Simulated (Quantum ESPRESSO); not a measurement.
# Strain and the band edges of Rb2Te

Wanted: volume and shear deformation potentials of Rb2Te, with elastic constants from the same runs. The cell was relaxed beforehand at this level; its volume lies 10.2 % under that of the starting entry.

Method: DFT LDA, scalar-relativistic, plane waves, GBRV ultrasoft pseudopotentials, in Quantum ESPRESSO 7.5.

**1. Set-up**

The structure is cubic, space group Fm-3m (No. 225). Conventional cell: a = 8.261 Å, b = 8.261 Å, c = 8.261 Å, α = 90.00°, β = 90.00°, γ = 90.00°. Nearest to Rb lie 4 Te at 3.58 Å. Te has 8 Rb at 3.58 Å nearest. Farther neighbours and most contacts between anions are not listed.

**2. Ground state**

The self-consistent density of the unstrained cell, on which its band runs build.

Input file scf.in:

```
 &control
    calculation='scf',
    prefix='x',
    outdir='./tmp',
    pseudo_dir='./pseudo',
    tprnfor=.true.,
    tstress=.true.,
 /
 &system
    ibrav=0,
    nat=3,
    ntyp=2,
    ecutwfc=40.0,
    ecutrho=240.0,
    occupations='fixed',
    nbnd=14,
 /
 &electrons
    conv_thr=1.0d-12,
    mixing_beta=0.7,
    electron_maxstep=100,
 /
ATOMIC_SPECIES
 Rb     85.4678  Rb.upf
 Te    127.6000  Te.upf
CELL_PARAMETERS angstrom
     0.000000000    4.130512670    4.130512670
     4.130512670    0.000000000    4.130512670
     4.130512670    4.130512670    0.000000000
ATOMIC_POSITIONS crystal
 Rb     0.250000000   0.250000000   0.250000000
 Rb     0.750000000   0.750000000   0.750000000
 Te     0.000000000   0.000000000   0.000000000
K_POINTS automatic
 6 6 6 0 0 0
```

Command:

```sh
$ OMP_NUM_THREADS=1 mpirun -n 4 pw.x -nk 4 -in scf.in > scf.out
```

The log of the run:

```text
Program PWSCF v.7.5

     This program is part of the open-source Quantum ESPRESSO suite
     for quantum simulation of materials; please cite
         "P. Giannozzi et al., J. Phys.:Condens. Matter 21 395502 (2009);
         "P. Giannozzi et al., J. Phys.:Condens. Matter 29 465901 (2017);
         "P. Giannozzi et al., J. Chem. Phys. 152 154105 (2020);
     in publications or presentations arising from this work. More details at

     Message from routine setup:
[...]
Total force =     0.000000     Total SCF correction =     0.000000

     Computing stress (Cartesian axis) and pressure

     negative rho (up, down):  1.261E-01 0.000E+00
          total   stress  (Ry/bohr**3)                   (kbar)     P=       -0.00
[...]
0.00000000  -0.00000003  -0.00000000            0.00       -0.00       -0.00
  -0.00000000  -0.00000000  -0.00000003           -0.00       -0.00       -0.00

     Writing all to output data dir ./tmp/x.save/ :
     XML data file, charge density, pseudopotentials, collected wavefunctions

   JOB DONE.
[key lines of the parts left out:]
!    total energy              =    -133.29194448 Ry
convergence has been achieved in  12 iterations
```

Run time: 9.4 s. Hardware: 4 MPI ranks of Intel Xeon Platinum 8488C (Sapphire Rapids), shared host; peak memory 0.16 GiB; 36 s of CPU time.

Numbers from this step:

```yaml
free_energy: -1813.5293 eV
energy_per_atom: -604.5098 eV
volume_per_atom: 46.98 Å³
pressure: 0 GPa
gap_on_the_ground_state_mesh: 1.808 eV
```

At this level the gap is 1.81 eV on the k-mesh of the self-consistent run, which can miss the band edges.

**3. Effective masses**

Central differences along 13 directions give the curvature at each extremum. Two step lengths are used, which the caption names.

Input file bands.in:

```
 &control
  verbosity = 'high'
    calculation='bands',
    prefix='x',
    outdir='./tmp',
    pseudo_dir='./pseudo',
 /
 &system
  nbnd = 21
    ibrav=0,
    nat=3,
    ntyp=2,
    ecutwfc=40.0,
    ecutrho=240.0,
    occupations='fixed',
 /
 &electrons
  diago_full_acc = .true.
  diago_thr_init = 1.0d-9
    conv_thr=1.0d-12,
    mixing_beta=0.7,
    electron_maxstep=100,
 /
ATOMIC_SPECIES
 Rb     85.4678  Rb.upf
 Te    127.6000  Te.upf
CELL_PARAMETERS angstrom
     0.000000000    4.130512670    4.130512670
     4.130512670    0.000000000    4.130512670
     4.130512670    4.130512670    0.000000000
ATOMIC_POSITIONS crystal
 Rb     0.250000000   0.250000000   0.250000000
 Rb     0.750000000   0.750000000   0.750000000
 Te     0.000000000   0.000000000   0.000000000
K_POINTS crystal
 159
   0.000000000  0.000000000  0.000000000 1
   0.000000000  0.005259132  0.005259132 1
   0.005259132  0.000000000  0.005259132 1
   0.005259132  0.005259132  0.000000000 1
   0.003718768  0.003718768  0.007437536 1
  -0.003718768  0.003718768  0.000000000 1
   0.003718768  0.007437536  0.003718768 1
  -0.003718768  0.000000000  0.003718768 1
      [... 151 more points cut here ...]
```

Command:

```sh
$ OMP_NUM_THREADS=1 mpirun -n 4 pw.x -nk 4 -in bands.in > bands.out
```

The log of the run:

```text
[banner, memory and clock lines left out]
Program PWSCF v.7.5

     Atomic positions and unit cell read from directory:
     ./tmp/x.save/

     Message from routine setup:
     using ibrav=0 with symmetry is DISCOURAGED, use correct ibrav instead

     G-vector sticks info

     bravais-lattice index     =            0
     lattice parameter (alat)  =      11.0387  a.u.
     unit-cell volume          =     951.1269 (a.u.)^3
     number of atoms/cell      =            3
     number of atomic types    =            2
     number of electrons       =        24.00
[...]
9.1488   9.1488   9.5582   9.5600   9.5600

          k =-0.0000 0.0074 0.0000 (  4015 PWs)   bands (ev):

[...]
9.1488   9.1488   9.5582   9.5600   9.5600

          k =-0.0000-0.0000 0.0074 (  4015 PWs)   bands (ev):

[...]
9.1488   9.1488   9.5582   9.5600   9.5600

     [... levels at further points cut ...]
          k =-0.6642-0.0429-0.0429 (  4071 PWs)   bands (ev):

   -23.5728 -23.5535  -8.1395  -7.9043  -7.9031  -7.5461  -7.5451  -7.5118
    -5.7280   1.7178   2.6213   2.6368   5.4578   6.5488   7.9001   8.3474
     8.8422   8.9421   9.4005   9.4234   9.5932

     XML data file, pseudopotentials, collected wavefunctions
```

The job ended after 34 s (4 MPI ranks; peak memory 0.11 GiB; 2.3 min of CPU time).

Numbers from this step:

| Item | Value |
| --- | --- |
| gap | 1.808 eV |
| least direct gap at the extrema | 2.128 eV |

Principal masses from central differences at 0.008 and 0.03 1/Å; none where several bands meet, where no mass tensor could be fitted or where the gap at the point is too small for a parabola; 0.04 and 0.08 1/Å away from Γ, extrapolated to zero step, since the plane-wave count jumps with k. Band extrema:

| band | point | k1 | k2 | k3 | valleys in the zone | degeneracy | E - E_VBM (eV) | direct gap there (eV) | m1 (m_e) | m2 (m_e) | m3 (m_e) | DOS mass of one valley (m_e) | conductivity mass (m_e) | non-parabolicity (1/eV) |
| --- | --- | --- | --- | --- | --- | --- | --- | --- | --- | --- | --- | --- | --- | --- |
| conduction | Γ | 0 | 0 | 0 | 1 | 1 | 1.808 | 2.128 | 0.277 | 0.277 | 0.277 | 0.277 | 0.277 | - |
| conduction | X | 0 | 0.5 | 0.5 | 3 | 1 | 2.792 | 2.792 | 0.621 | 1.54 | 1.54 | 1.14 | 1.03 | - |
| valence | X | 0 | 0.5 | 0.5 | 3 | 2 | 0 | 2.792 | - | - | - | - | - | - |

The refined gap is 1.808 eV, within a few meV of the value on the ground-state mesh. Spin–orbit coupling is left out, and with these heavy atoms it can move the edges and change the masses.

**4. Ground state of the strained cell: uniform, +1 %**

Uniform scaling of the cell gives the volume potentials and the stiffness against it.

The cell differs from the one that the last finished run ended in (a 5.841 → 5.900 Å, b 5.841 → 5.900 Å, c 5.841 → 5.900 Å).

Changes to scf.in since step 2:

```diff
@@ -18,3 +18,3 @@
  &electrons
-    conv_thr=1.0d-12,
+    conv_thr=1.0d-10,
     mixing_beta=0.7,
@@ -26,5 +26,5 @@
 CELL_PARAMETERS angstrom
-     0.000000000    4.130512670    4.130512670
-     4.130512670    0.000000000    4.130512670
-     4.130512670    4.130512670    0.000000000
+     0.000000000    4.171817797    4.171817797
+     4.171817797    0.000000000    4.171817797
+     4.171817797    4.171817797    0.000000000
 ATOMIC_POSITIONS crystal
@@ -34,2 +34,2 @@
 K_POINTS automatic
- 6 6 6 0 0 0
+ 4 4 4 0 0 0
```

Command:

```sh
$ OMP_NUM_THREADS=1 mpirun -n 4 pw.x -nk 4 -in scf.in > scf.out
```

The log of the run:

```text
[banner, memory and clock lines left out]
Program PWSCF v.7.5

     Message from routine setup:
     using ibrav=0 with symmetry is DISCOURAGED, use correct ibrav instead

     G-vector sticks info

     bravais-lattice index     =            0
     lattice parameter (alat)  =      11.1491  a.u.
     unit-cell volume          =     979.9470 (a.u.)^3
     number of atoms/cell      =            3
     number of atomic types    =            2
     number of electrons       =        24.00
[...]
atom    3 type  2   force =     0.00000000   -0.00000000   -0.00000000

     Total force =     0.000000     Total SCF correction =     0.000000

     Computing stress (Cartesian axis) and pressure

     negative rho (up, down):  1.250E-01 0.000E+00
          total   stress  (Ry/bohr**3)                   (kbar)     P=       -4.23
[...]
-0.00000000  -0.00002876  -0.00000000           -0.00       -4.23       -0.00
  -0.00000000  -0.00000000  -0.00002876           -0.00       -0.00       -4.23

     XML data file, charge density, pseudopotentials, collected wavefunctions
[key lines of the parts left out:]
!    total energy              =    -133.29149621 Ry
convergence has been achieved in   9 iterations
```

It took 6.2 s on 4 MPI ranks; peak memory 0.16 GiB.

The run ends at a pressure of -0.42 GPa.

**5. Strained cell: uniform, +1 %**

The levels at the band extrema in this cell.

Input file bands.in:

```
 &control
  verbosity = 'high'
    calculation='bands',
    prefix='x',
    outdir='./tmp',
    pseudo_dir='./pseudo',
 /
 &system
  nbnd = 19
    ibrav=0,
    nat=3,
    ntyp=2,
    ecutwfc=40.0,
    ecutrho=240.0,
    occupations='fixed',
 /
 &electrons
  diago_full_acc = .true.
  diago_thr_init = 1.0d-9
    conv_thr=1.0d-10,
    mixing_beta=0.7,
    electron_maxstep=100,
 /
ATOMIC_SPECIES
 Rb     85.4678  Rb.upf
 Te    127.6000  Te.upf
CELL_PARAMETERS angstrom
     0.000000000    4.171817797    4.171817797
     4.171817797    0.000000000    4.171817797
     4.171817797    4.171817797    0.000000000
ATOMIC_POSITIONS crystal
 Rb     0.250000000   0.250000000   0.250000000
 Rb     0.750000000   0.750000000   0.750000000
 Te     0.000000000   0.000000000   0.000000000
K_POINTS crystal
 4
   0.000000000  0.000000000  0.000000000 1
   0.000000000  0.500000000  0.500000000 1
   0.500000000  0.000000000  0.500000000 1
   0.500000000  0.500000000  0.000000000 1
```

Command:

```sh
$ OMP_NUM_THREADS=1 mpirun -n 4 pw.x -nk 4 -in bands.in > bands.out
```

The log of the run:

```text
[banner, memory and clock lines left out]
Program PWSCF v.7.5

     Atomic positions and unit cell read from directory:
     ./tmp/x.save/

     Message from routine setup:
     using ibrav=0 with symmetry is DISCOURAGED, use correct ibrav instead

     G-vector sticks info

     bravais-lattice index     =            0
     lattice parameter (alat)  =      11.1491  a.u.
     unit-cell volume          =     979.9470 (a.u.)^3
     number of atoms/cell      =            3
     number of atomic types    =            2
     number of electrons       =        24.00
[...]
8.8653   8.8653   9.2317

          k = 0.7071 0.0000 0.0000 (  4184 PWs)   bands (ev):

   -23.8120 -23.7947  -8.3297  -8.1211  -8.1211  -7.7886  -7.7886  -7.7578
[...]
8.6754   8.6754   9.0939

          k = 0.0000 0.7071 0.0000 (  4184 PWs)   bands (ev):

[...]
8.6754   8.6754   9.0939

          k = 0.0000 0.0000 0.7071 (  4184 PWs)   bands (ev):

   -23.8120 -23.7947  -8.3297  -8.1211  -8.1211  -7.7886  -7.7886  -7.7578
    -5.9370   1.5419   2.4410   2.4410   5.2490   6.2765   7.6979   8.1915
     8.6754   8.6754   9.0939

     XML data file, pseudopotentials, collected wavefunctions
```

It took 3 s on 4 MPI ranks; peak memory 0.16 GiB.

From the highest filled level of the list; bands 1 to 12 are filled. Levels at the listed points:

| k1 | k2 | k3 | band 10 (eV) | band 11 (eV) | band 12 (eV) | band 13 (eV) | band 14 (eV) | band 15 (eV) |
| --- | --- | --- | --- | --- | --- | --- | --- | --- |
| 0 | 0 | 0 | -0.2844 | -0.2844 | -0.2844 | 1.763 | 4.209 | 4.209 |
| 0 | 0.5 | 0.5 | -0.8991 | 0 | 0 | 2.808 | 3.836 | 5.257 |
| 0.5 | 0 | 0.5 | -0.8991 | 0 | 0 | 2.808 | 3.836 | 5.257 |
| 0.5 | 0.5 | 0 | -0.8991 | 0 | 0 | 2.808 | 3.836 | 5.257 |

**6. Ground state of the strained cell: uniform, -1 %**

The same strain reversed: the difference of the two runs gives the linear term.

The cell differs from the one that the last finished run ended in (a 5.900 → 5.783 Å, b 5.900 → 5.783 Å, c 5.900 → 5.783 Å).

Changes to scf.in since step 4:

```diff
@@ -26,5 +26,5 @@
 CELL_PARAMETERS angstrom
-     0.000000000    4.171817797    4.171817797
-     4.171817797    0.000000000    4.171817797
-     4.171817797    4.171817797    0.000000000
+     0.000000000    4.089207543    4.089207543
+     4.089207543    0.000000000    4.089207543
+     4.089207543    4.089207543    0.000000000
 ATOMIC_POSITIONS crystal
```

Command:

```sh
$ OMP_NUM_THREADS=1 mpirun -n 4 pw.x -nk 4 -in scf.in > scf.out
```

The log of the run:

```text
[banner, memory and clock lines left out]
Program PWSCF v.7.5

     Message from routine setup:
     using ibrav=0 with symmetry is DISCOURAGED, use correct ibrav instead

     G-vector sticks info

     bravais-lattice index     =            0
     lattice parameter (alat)  =      10.9283  a.u.
     unit-cell volume          =     922.8775 (a.u.)^3
     number of atoms/cell      =            3
     number of atomic types    =            2
     number of electrons       =        24.00
[...]
atom    3 type  2   force =    -0.00000000   -0.00000000    0.00000000

     Total force =     0.000000     Total SCF correction =     0.000000

     Computing stress (Cartesian axis) and pressure

     negative rho (up, down):  1.286E-01 0.000E+00
          total   stress  (Ry/bohr**3)                   (kbar)     P=        4.89
[...]
0.00000000   0.00003324   0.00000000            0.00        4.89        0.00
   0.00000000   0.00000000   0.00003324            0.00        0.00        4.89

     XML data file, charge density, pseudopotentials, collected wavefunctions
[key lines of the parts left out:]
!    total energy              =    -133.29142013 Ry
convergence has been achieved in  10 iterations
```

It took 5.7 s on 4 MPI ranks; peak memory 0.16 GiB.

The run ends at a pressure of 0.49 GPa.

**7. Strained cell: uniform, -1 %**

Changes to bands.in since step 5:

```diff
@@ -27,5 +27,5 @@
 CELL_PARAMETERS angstrom
-     0.000000000    4.171817797    4.171817797
-     4.171817797    0.000000000    4.171817797
-     4.171817797    4.171817797    0.000000000
+     0.000000000    4.089207543    4.089207543
+     4.089207543    0.000000000    4.089207543
+     4.089207543    4.089207543    0.000000000
 ATOMIC_POSITIONS crystal
```

Command:

```sh
$ OMP_NUM_THREADS=1 mpirun -n 4 pw.x -nk 4 -in bands.in > bands.out
```

The log of the run:

```text
[banner, memory and clock lines left out]
Program PWSCF v.7.5

     Atomic positions and unit cell read from directory:
     ./tmp/x.save/

     Message from routine setup:
     using ibrav=0 with symmetry is DISCOURAGED, use correct ibrav instead

     G-vector sticks info

     bravais-lattice index     =            0
     lattice parameter (alat)  =      10.9283  a.u.
     unit-cell volume          =     922.8775 (a.u.)^3
     number of atoms/cell      =            3
     number of atomic types    =            2
     number of electrons       =        24.00
[...]
9.4453   9.4453   9.9026

          k = 0.7071 0.0000 0.0000 (  3984 PWs)   bands (ev):

   -23.3267 -23.3045  -7.9587  -7.6870  -7.6870  -7.2873  -7.2873  -7.2500
[...]
9.2127   9.2127   9.6333

          k = 0.0000 0.7071 0.0000 (  3984 PWs)   bands (ev):

[...]
9.2127   9.2127   9.6333

          k = 0.0000 0.0000 0.7071 (  3984 PWs)   bands (ev):

   -23.3267 -23.3045  -7.9587  -7.6870  -7.6870  -7.2873  -7.2873  -7.2500
    -5.5007   1.8681   2.8549   2.8549   5.6272   6.7464   8.1266   8.8723
     9.2127   9.2127   9.6333

     XML data file, pseudopotentials, collected wavefunctions
```

It took 2.6 s on 4 MPI ranks; peak memory 0.16 GiB.

From the highest filled level of the list; bands 1 to 12 are filled. Levels at the listed points:

| k1 | k2 | k3 | band 10 (eV) | band 11 (eV) | band 12 (eV) | band 13 (eV) | band 14 (eV) | band 15 (eV) |
| --- | --- | --- | --- | --- | --- | --- | --- | --- |
| 0 | 0 | 0 | -0.36 | -0.36 | -0.36 | 1.852 | 4.171 | 4.171 |
| 0 | 0.5 | 0.5 | -0.9868 | 0 | 0 | 2.772 | 3.892 | 5.272 |
| 0.5 | 0 | 0.5 | -0.9868 | 0 | 0 | 2.772 | 3.892 | 5.272 |
| 0.5 | 0.5 | 0 | -0.9868 | 0 | 0 | 2.772 | 3.892 | 5.272 |

**8. Ground state of the strained cell: along z, +1 %**

A stretch along z lowers the symmetry: it can split degenerate edges and shift valleys on the z axis against those on x and y.

The cell differs from the one that the last finished run ended in (a 5.783 → 5.871 Å, b 5.783 → 5.871 Å, c 5.783 → 5.841 Å, γ 60.0 → 59.7°).

Changes to scf.in since step 6:

```diff
@@ -26,5 +26,5 @@
 CELL_PARAMETERS angstrom
-     0.000000000    4.089207543    4.089207543
-     4.089207543    0.000000000    4.089207543
-     4.089207543    4.089207543    0.000000000
+     0.000000000    4.130512670    4.171817797
+     4.130512670    0.000000000    4.171817797
+     4.130512670    4.130512670    0.000000000
 ATOMIC_POSITIONS crystal
```

Command:

```sh
$ OMP_NUM_THREADS=1 mpirun -n 4 pw.x -nk 4 -in scf.in > scf.out
```

The log of the run:

```text
[banner, memory and clock lines left out]
Program PWSCF v.7.5

     Message from routine setup:
     using ibrav=0 with symmetry is DISCOURAGED, use correct ibrav instead

     G-vector sticks info

     bravais-lattice index     =            0
     lattice parameter (alat)  =      11.0940  a.u.
     unit-cell volume          =     960.6382 (a.u.)^3
     number of atoms/cell      =            3
     number of atomic types    =            2
     number of electrons       =        24.00
[...]
atom    3 type  2   force =     0.00000000    0.00000000    0.00000000

     Total force =     0.000000     Total SCF correction =     0.000000

     Computing stress (Cartesian axis) and pressure

     negative rho (up, down):  1.257E-01 0.000E+00
          total   stress  (Ry/bohr**3)                   (kbar)     P=       -1.49
[...]
-0.00000000  -0.00000725  -0.00000000           -0.00       -1.07       -0.00
   0.00000000   0.00000000  -0.00001581            0.00        0.00       -2.33

     XML data file, charge density, pseudopotentials, collected wavefunctions
[key lines of the parts left out:]
!    total energy              =    -133.29183463 Ry
convergence has been achieved in   9 iterations
```

The job ended after 7.7 s (4 MPI ranks; peak memory 0.16 GiB; 30 s of CPU time).

The run ends at a pressure of -0.15 GPa.

**9. Strained cell: along z, +1 %**

Changes to bands.in since step 7:

```diff
@@ -27,5 +27,5 @@
 CELL_PARAMETERS angstrom
-     0.000000000    4.089207543    4.089207543
-     4.089207543    0.000000000    4.089207543
-     4.089207543    4.089207543    0.000000000
+     0.000000000    4.130512670    4.171817797
+     4.130512670    0.000000000    4.171817797
+     4.130512670    4.130512670    0.000000000
 ATOMIC_POSITIONS crystal
```

Command:

```sh
$ OMP_NUM_THREADS=1 mpirun -n 4 pw.x -nk 4 -in bands.in > bands.out
```

The log of the run:

```text
[banner, memory and clock lines left out]
Program PWSCF v.7.5

     Atomic positions and unit cell read from directory:
     ./tmp/x.save/

     Message from routine setup:
     using ibrav=0 with symmetry is DISCOURAGED, use correct ibrav instead

     G-vector sticks info

     bravais-lattice index     =            0
     lattice parameter (alat)  =      11.0940  a.u.
     unit-cell volume          =     960.6382 (a.u.)^3
     number of atoms/cell      =            3
     number of atomic types    =            2
     number of electrons       =        24.00
[...]
9.0915   9.0915   9.4302

          k = 0.7107 0.0000 0.0000 (  4112 PWs)   bands (ev):

   -23.6529 -23.6355  -8.2115  -7.9882  -7.9653  -7.6291  -7.6216  -7.5910
[...]
8.7936   8.8699   9.3053

          k = 0.0000 0.7107 0.0000 (  4112 PWs)   bands (ev):

[...]
8.7936   8.8699   9.3053

          k = 0.0000 0.0000 0.7036 (  4112 PWs)   bands (ev):

   -23.6551 -23.6334  -8.1984  -7.9832  -7.9832  -7.6247  -7.6247  -7.5949
    -5.7921   1.6371   2.5821   2.5821   5.3591   6.4504   7.8221   8.3605
     8.8901   8.8901   9.2378

     XML data file, pseudopotentials, collected wavefunctions
```

The job ended after 3.2 s (4 MPI ranks; peak memory 0.16 GiB).

From the highest filled level of the list; bands 1 to 12 are filled. Levels at the listed points:

| k1 | k2 | k3 | band 10 (eV) | band 11 (eV) | band 12 (eV) | band 13 (eV) | band 14 (eV) | band 15 (eV) |
| --- | --- | --- | --- | --- | --- | --- | --- | --- |
| 0 | 0 | 0 | -0.3221 | -0.3123 | -0.3123 | 1.785 | 4.173 | 4.208 |
| 0 | 0.5 | 0.5 | -0.9297 | -0.0152 | -0.008 | 2.796 | 3.837 | 5.262 |
| 0.5 | 0 | 0.5 | -0.9297 | -0.0152 | -0.008 | 2.796 | 3.837 | 5.262 |
| 0.5 | 0.5 | 0 | -0.945 | 0 | 0 | 2.777 | 3.868 | 5.24 |

(Continued in part 2 of 2.)

[Launcher and loader lines and one remark on files are left out of these logs.]

[Logs are printed without paths, hosts, clocks, repeated set-up lines and the standing remarks that a program may print on its own settings, such as how far it seeks lower states.]

[Hosts, paths, dates, database ids (printed as entryN), source tags and the programs' standing remarks are cut or masked in the printed files.]
